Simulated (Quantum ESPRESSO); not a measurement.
# Angle-resolved view of monolayer T-MgBr2, strain -1 %

Wanted: the bands by layer, the work function or ionisation potential, and valence spectra of monolayer T-MgBr2, strain -1 %.

Main program and level: Quantum ESPRESSO 7.5; DFT, PBEsol, plane waves, ultrasoft GBRV pseudopotentials, scalar-relativistic.

## Step 1: Starting point

The cell holds 3 atoms: 2 Br and 1 Mg. Cell: a = 3.772 Å, b = 3.772 Å, c = 18.130 Å, α = 90.0°, β = 90.0°, γ = 120.0°. It derives from MgBr2. How the cell was made: sheets cut from a layered crystal; 1 sheet; biaxial strain (%): -1. Regions: L1, 1 atom (1 Br); L2, 1 atom (1 Mg); L3, 1 atom (1 Br). Vacuum lies along c.

## Step 2: Relaxing the atoms

The cut or typed positions aren't at rest, and spectra shift with geometry, so the relaxation comes first. A dispersion term is on.

Input file relax.in:

```
&control
  calculation = 'relax'
  prefix = 'pes'
  outdir = './tmp'
  pseudo_dir = './pp'
  tprnfor = .true.
  nstep = 45
  forc_conv_thr = 0.00117
/
&system
  ibrav = 0
  nat = 3
  ntyp = 2
  ecutwfc = 40.0
  ecutrho = 200.0
  occupations = 'smearing'
  nbnd = 20
  smearing = 'fd'
  degauss = 0.00147
  vdw_corr = 'dft-d3'
  dftd3_version = 4
/
&electrons
  conv_thr = 1.8e-08
  mixing_beta = 0.3
  electron_maxstep = 120
  mixing_mode = 'local-TF'
/
&ions
/
ATOMIC_SPECIES
Br 79.9040 br_pbesol_v1.4.uspp.F.UPF
Mg 24.3050 mg_pbesol_v1.4.uspp.F.UPF
CELL_PARAMETERS angstrom
 3.771900000 0.000000000 0.000000000
 -1.885950000 3.266561220 0.000000000
 0.000000000 0.000000000 18.130000000
ATOMIC_POSITIONS crystal
Br 0.333333333 0.666666667 0.586321015
Mg 0.000000000 0.000000000 0.500000000
Br 0.666666667 0.333333333 0.413678985
K_POINTS automatic
6 6 1 0 0 0
```

Launch:

```console
> OMP_NUM_THREADS=1 mpirun -n 4 pw.x -nk 4 -in relax.in > relax.out
```

The program printed:

```text
Program PWSCF v.7.5 starts

     This program is part of the open-source Quantum ESPRESSO suite
     for quantum simulation of materials; please cite
         "P. Giannozzi et al., J. Phys.:Condens. Matter 21 395502 (2009);
         "P. Giannozzi et al., J. Phys.:Condens. Matter 29 465901 (2017);
         "P. Giannozzi et al., J. Chem. Phys. 152 154105 (2020);
          URL
     in publications or presentations arising from this work. More details at

     Parallel version (MPI & OpenMP), running on       4 processor cores
     Number of MPI processes:                 4
     Threads/MPI process:                     1

     MPI processes distributed on     1 nodes
     93653 MiB available memory on the printing compute node when the environment starts

     Current dimensions of program PWSCF are:
     Max number of different atomic species (ntypx) = 10
     Max number of k-points (npk) =  40000
     Max angular momentum in pseudopotentials (lmaxx) =  4
     Message from routine setup:
     using ibrav=0 with symmetry is DISCOURAGED, use correct ibrav instead

     K-points division:     npool     =       4
     Subspace diagonalization in iterative solution of the eigenvalue problem:
     a serial algorithm will be used

     G-vector sticks info
     --------------------
     sticks:   dense  smooth     PW     G-vecs:    dense   smooth      PW
     Sum         703     559    163                71873    51599    8349

     Using Slab Decomposition

     bravais-lattice index     =            0
     lattice parameter (alat)  =       7.1279  a.u.
     unit-cell volume          =    1507.4585 (a.u.)^3
     number of atoms/cell      =            3
     number of atomic types    =            2
     number of electrons       =        24.00
     number of Kohn-Sham states=           20
     kinetic-energy cutoff     =      40.0000  Ry
     charge density cutoff     =     200.0000  Ry
     scf convergence threshold =      1.8E-08
     mixing beta               =       0.3000
     number of iterations used =            8  local-TF  mixing
     energy convergence thresh.=      1.0E-04
     force convergence thresh. =      1.2E-03
     Exchange-correlation= SLA  PW   PSX  PSC
                           (   1   4  10   8   0   0   0)
     nstep                     =           45

     celldm(1)=   7.127858  celldm(2)=   0.000000  celldm(3)=   0.000000
     celldm(4)=   0.000000  celldm(5)=   0.000000  celldm(6)=   0.000000

     crystal axes: (cart. coord. in units of alat)
               a(1) = (   1.000000   0.000000   0.000000 )
               a(2) = (  -0.500000   0.866025   0.000000 )
               a(3) = (   0.000000   0.000000   4.806596 )

     reciprocal axes: (cart. coord. in units 2 pi/alat)
               b(1) = (  1.000000  0.577350 -0.000000 )
               b(2) = (  0.000000  1.154701  0.000000 )
               b(3) = (  0.000000 -0.000000  0.208047 )

     PseudoPot. # 1 for Br read from file:
     ./pp/br_pbesol_v1.4.uspp.F.UPF
     Pseudo is Ultrasoft + core correction, Zval =  7.0
     Generated by new atomic code, or converted to UPF format
     Using radial grid of  879 points,  6 beta functions with:
                l(1) =   0
                l(2) =   0
                l(3) =   1
                l(4) =   1
                l(5) =   2
                l(6) =   2
     Q(r) pseudized with  8 coefficients,  rinner =    1.200   1.200   1.200
                                                       1.200   1.200

     PseudoPot. # 2 for Mg read from file:
     ./pp/mg_pbesol_v1.4.uspp.F.UPF
     Pseudo is Ultrasoft, Zval = 10.0
     Generated by new atomic code, or converted to UPF format
     Using radial grid of  821 points,  7 beta functions with:
                l(1) =   0
                l(2) =   0
                l(3) =   0
                l(4) =   1
                l(5) =   1
                l(6) =   2
                l(7) =   2
     Q(r) pseudized with  8 coefficients,  rinner =    1.200   1.200   1.200
                                                       1.200   1.200

     atomic species   valence    mass     pseudopotential
     Br                7.00    79.90400     Br( 1.00)
     Mg               10.00    24.30500     Mg( 1.00)

     12 Sym. Ops., with inversion, found

   Cartesian axes

     site n.     atom                  positions (alat units)
         1        Br     tau(   1) = (  -0.0000000   0.5773503   2.8182083  )
         2        Mg     tau(   2) = (   0.0000000   0.0000000   2.4032981  )
         3        Br     tau(   3) = (   0.5000000   0.2886751   1.9883878  )

     --------------------------------------------
     DFT-D3 Dispersion Correction (3-body terms):
     --------------------------------------------
       Reference C6 values for interpolation:

         atom   Coordination number   C6
         Mg         0.000          1366.75
         Mg         0.963           902.54
         Mg         1.950           351.12
         Br         0.000           334.26
         Br         0.997           338.48

       Values used:

         atom   Coordination number  R0_AB[au]  C6      C8
         Br         3.261            3.181    338.47  21401.43
         Mg         6.581            3.292    351.12  31436.69
         Br         3.261            3.181    338.47  21401.43

         Molecular C6 ( Ry / a.u.^6 ) =      3020.53

     number of k points=     7  Fermi-Dirac smearing, width (Ry)=  0.0015
                       cart. coord. in units 2pi/alat
        k(    1) = (   0.0000000   0.0000000   0.0000000), wk =   0.0555556
        k(    2) = (   0.0000000   0.1924501   0.0000000), wk =   0.3333333
        k(    3) = (   0.0000000   0.3849002   0.0000000), wk =   0.3333333
        k(    4) = (   0.0000000  -0.5773503   0.0000000), wk =   0.1666667
        k(    5) = (   0.1666667   0.2886751   0.0000000), wk =   0.3333333
        k(    6) = (   0.1666667   0.4811252   0.0000000), wk =   0.6666667
        k(    7) = (   0.3333333   0.5773503   0.0000000), wk =   0.1111111

     Dense  grid:    71873 G-vectors     FFT dimensions: (  36,  36, 160)

     Smooth grid:    51599 G-vectors     FFT dimensions: (  30,  30, 144)

     Estimated max dynamical RAM per process >     118.35 MB

     Estimated total dynamical RAM >     420.76 MB

     Initial potential from superposition of free atoms

     starting charge      23.6997, renormalised to      24.0000

     negative rho (up, down):  4.252E-04 0.000E+00
     Starting wfcs are   13 randomized atomic wfcs +    7 random wfcs

     total cpu time spent up to now is        0.8 secs

[...]
convergence has been achieved in  11 iterations

[...]
Forces acting on atoms (cartesian axes, Ry/au):

     atom    1 type  1   force =     0.00000000    0.00000000   -0.00293928
     atom    2 type  2   force =     0.00000000   -0.00000000    0.00000000
     atom    3 type  1   force =     0.00000000    0.00000000    0.00293928

     Total force =     0.004157     Total SCF correction =     0.000050
     Energy error            =      2.7E-04 Ry
     Gradient error          =      2.9E-03 Ry/Bohr

     number of scf cycles    =   5
     number of bfgs steps    =   4

     energy             old  =    -206.5051159653 Ry
     energy             new  =    -206.5053902671 Ry

     CASE: energy            _new < energy            _old

     new trust radius        =       0.0237620802 bohr
     new conv_thr            =       0.0000000005 Ry

ATOMIC_POSITIONS (crystal)
Br               0.3333333330        0.6666666670        0.5834995264
Mg              -0.0000000000       -0.0000000000        0.5000000000
Br               0.6666666670        0.3333333330        0.4165004736

     XML data file
     NEW-OLD atomic charge density approx. for the potential

[...]
per-process dynamical memory:    65.3 Mb

     Self-consistent Calculation

[...]
Threshold (ethr) on eigenvalues was too large:
     Diagonalizing with lowered threshold

[...]
total energy              =    -206.50545458 Ry
[...]
iteration #  3     ecut=    40.00 Ry     beta= 0.30
     Davidson diagonalization with overlap
     ethr =  7.68E-08,  avg # of iterations =  2.0

[...]
total cpu time spent up to now is       64.9 secs

     total energy              =    -206.50545805 Ry
     estimated scf accuracy    <       0.00000088 Ry

     iteration #  4     ecut=    40.00 Ry     beta= 0.30
     Davidson diagonalization with overlap
     ethr =  3.67E-09,  avg # of iterations =  5.3

     negative rho (up, down):  5.732E-05 0.000E+00

     total cpu time spent up to now is       66.2 secs

     total energy              =    -206.50545876 Ry
     estimated scf accuracy    <       0.00000048 Ry

     iteration #  5     ecut=    40.00 Ry     beta= 0.30
     Davidson diagonalization with overlap
     ethr =  1.98E-09,  avg # of iterations =  1.9

     negative rho (up, down):  5.770E-05 0.000E+00

     total cpu time spent up to now is       67.3 secs

     total energy              =    -206.50545879 Ry
     estimated scf accuracy    <       0.00000005 Ry

     iteration #  6     ecut=    40.00 Ry     beta= 0.30
     Davidson diagonalization with overlap
     ethr =  2.26E-10,  avg # of iterations =  3.6

     negative rho (up, down):  6.473E-05 0.000E+00

     total cpu time spent up to now is       68.6 secs

     total energy              =    -206.50545878 Ry
     estimated scf accuracy    <       0.00000003 Ry

     iteration #  7     ecut=    40.00 Ry     beta= 0.30
     Davidson diagonalization with overlap
     ethr =  1.14E-10,  avg # of iterations =  2.6

     negative rho (up, down):  6.839E-05 0.000E+00

     total cpu time spent up to now is       69.8 secs

     total energy              =    -206.50545879 Ry
     estimated scf accuracy    <          8.3E-09 Ry

     iteration #  8     ecut=    40.00 Ry     beta= 0.30
     Davidson diagonalization with overlap
     ethr =  3.48E-11,  avg # of iterations =  4.3

     negative rho (up, down):  7.375E-05 0.000E+00

     total cpu time spent up to now is       71.0 secs

     total energy              =    -206.50545878 Ry
     estimated scf accuracy    <          8.3E-09 Ry

     iteration #  9     ecut=    40.00 Ry     beta= 0.30
     Davidson diagonalization with overlap
     ethr =  3.47E-11,  avg # of iterations =  1.9

     negative rho (up, down):  7.483E-05 0.000E+00

     total cpu time spent up to now is       72.1 secs

     total energy              =    -206.50545878 Ry
     estimated scf accuracy    <          1.1E-09 Ry

     iteration # 10     ecut=    40.00 Ry     beta= 0.30
     Davidson diagonalization with overlap
     ethr =  4.61E-12,  avg # of iterations =  4.7

     negative rho (up, down):  7.693E-05 0.000E+00

     total cpu time spent up to now is       73.0 secs

     End of self-consistent calculation

          k = 0.0000 0.0000 0.0000 (  6459 PWs)   bands (ev):

[...]
4.2343   5.2299   5.2299   5.3207

          k = 0.0000 0.1925 0.0000 (  6415 PWs)   bands (ev):

[...]
4.2174   4.8944   5.2304   5.6953

          k = 0.0000 0.3849 0.0000 (  6426 PWs)   bands (ev):

[...]
4.8007   5.4345   5.6673   5.9275

          k = 0.0000-0.5774 0.0000 (  6456 PWs)   bands (ev):

   -77.5929 -44.5545 -44.5516 -44.5490 -16.9286 -16.7872  -7.3473  -6.7876
    -5.1523  -4.9489  -4.5207  -4.2845   1.6410   2.8726   3.3040   4.7097
     5.8336   6.2104   6.3575   6.6904

          k = 0.1667 0.2887 0.0000 (  6419 PWs)   bands (ev):

   -77.5929 -44.5529 -44.5514 -44.5493 -17.2238 -16.8616  -6.7280  -5.9367
    -5.4558  -4.6244  -4.4880  -4.2161   2.7681   3.5307   3.5714   4.5121
     4.5356   5.0053   5.2284   5.6827

          k = 0.1667 0.4811 0.0000 (  6446 PWs)   bands (ev):

   -77.5929 -44.5540 -44.5521 -44.5490 -16.9431 -16.7752  -7.0788  -6.5507
    -5.6088  -5.1785  -4.6874  -4.3642   2.3784   3.6051   4.0305   4.7164
     5.4030   5.6844   6.2817   6.5002

          k = 0.3333 0.5774 0.0000 (  6477 PWs)   bands (ev):

   -77.5928 -44.5533 -44.5533 -44.5489 -16.7957 -16.7957  -6.8490  -6.3333
    -6.3333  -5.7166  -4.5717  -4.5717   2.6040   4.1847   4.1847   5.8378
     6.2566   6.2566   6.3786   6.6565

     the Fermi energy is    -1.0486 ev

!    total energy              =    -206.50545877 Ry
     estimated scf accuracy    <          3.9E-10 Ry
     smearing contrib. (-TS)   =       0.00000000 Ry
     internal energy E=F+TS    =    -206.50545877 Ry

     The total energy is F=E-TS. E is the sum of the following terms:
     one-electron contribution =    -647.73271563 Ry
     hartree contribution      =     322.09452695 Ry
     xc contribution           =     -56.08548272 Ry
     ewald contribution        =     175.25154716 Ry
     DFT-D3 Dispersion         =      -0.03333454 Ry

     convergence has been achieved in  10 iterations

     negative rho (up, down):  7.693E-05 0.000E+00

     Forces acting on atoms (cartesian axes, Ry/au):

     atom    1 type  1   force =    -0.00000000   -0.00000000    0.00006783
     atom    2 type  2   force =     0.00000000    0.00000000    0.00000000
     atom    3 type  1   force =    -0.00000000   -0.00000000   -0.00006783

     Total force =     0.000096     Total SCF correction =     0.000025
     SCF correction compared to forces is large: reduce conv_thr to get better values
     Energy error            =      6.9E-05 Ry
     Gradient error          =      6.8E-05 Ry/Bohr

     bfgs converged in   6 scf cycles and   5 bfgs steps
     (criteria: energy <  1.0E-04 Ry, force <  1.2E-03 Ry/Bohr)

     End of BFGS Geometry Optimization

     Final energy             =    -206.5054587688 Ry

     File ./tmp/pes.bfgs deleted, as requested
Begin final coordinates

ATOMIC_POSITIONS (crystal)
Br               0.3333333330        0.6666666670        0.5834995264
Mg              -0.0000000000       -0.0000000000        0.5000000000
Br               0.6666666670        0.3333333330        0.4165004736
End final coordinates

     XML data file, charge density, pseudopotentials, collected wavefunctions

     Called by init_run:

     Called by electrons:

     Called by c_bands:

     Called by *egterg:

     Called by h_psi:
                                        0.00s GPU  (     640 calls)

     General routines

     Parallel routines

=------------------------------------------------------------------------------=
   JOB DONE.
=------------------------------------------------------------------------------=
```

Elapsed: 74 s, on 4 MPI ranks of Arm Neoverse V1, shared host; 4.9 min of CPU time.

The steps of the relaxation:

```tsv
step	energy less that of the first step (eV)	largest force (eV/Å)
1	0.0000	0.3011
2	-0.0035	0.2679
3	-0.0069	0.2279
4	-0.0110	0.1678
5	-0.0147	0.0756
6	-0.0156	0.0017
```

The atoms that moved most (Å):

```tsv
atom	dx	dy	dz	length
Br1	0.000	0.000	-0.051	0.051
Br3	0.000	0.000	0.051	0.051
```

The relaxed structure:

```
CELL_PARAMETERS angstrom
3.77190 0.00000 0.00000
-1.88595 3.26656 0.00000
0.00000 0.00000 18.13000
ATOMIC_POSITIONS crystal
Br 0.33333 0.66667 0.58350
Mg 0.00000 0.00000 0.50000
Br 0.66667 0.33333 0.41650
```

This step gave:

* free energy: -2809.6499 eV
* Fermi energy: -1.049 eV
* gap on the k-mesh: 4.871 eV

The relaxation ends 5.2 meV an atom lower, with a largest force of 0.0017 eV/Å.

[end of part 1 of 3]

[Logs are printed without paths, hosts, clocks, repeated set-up lines and the standing remarks that a program may print on its own settings, such as how far it seeks lower states.]

[Hosts, paths, dates, database ids (printed as entryN), source tags and the programs' standing remarks are cut or masked in the printed files.]

[Maps of the electrostatic potential energy from the unnamed code leave out the sawtooth potential of an applied field or a dipole correction, so their vacuum need not be flat; work functions include it.]
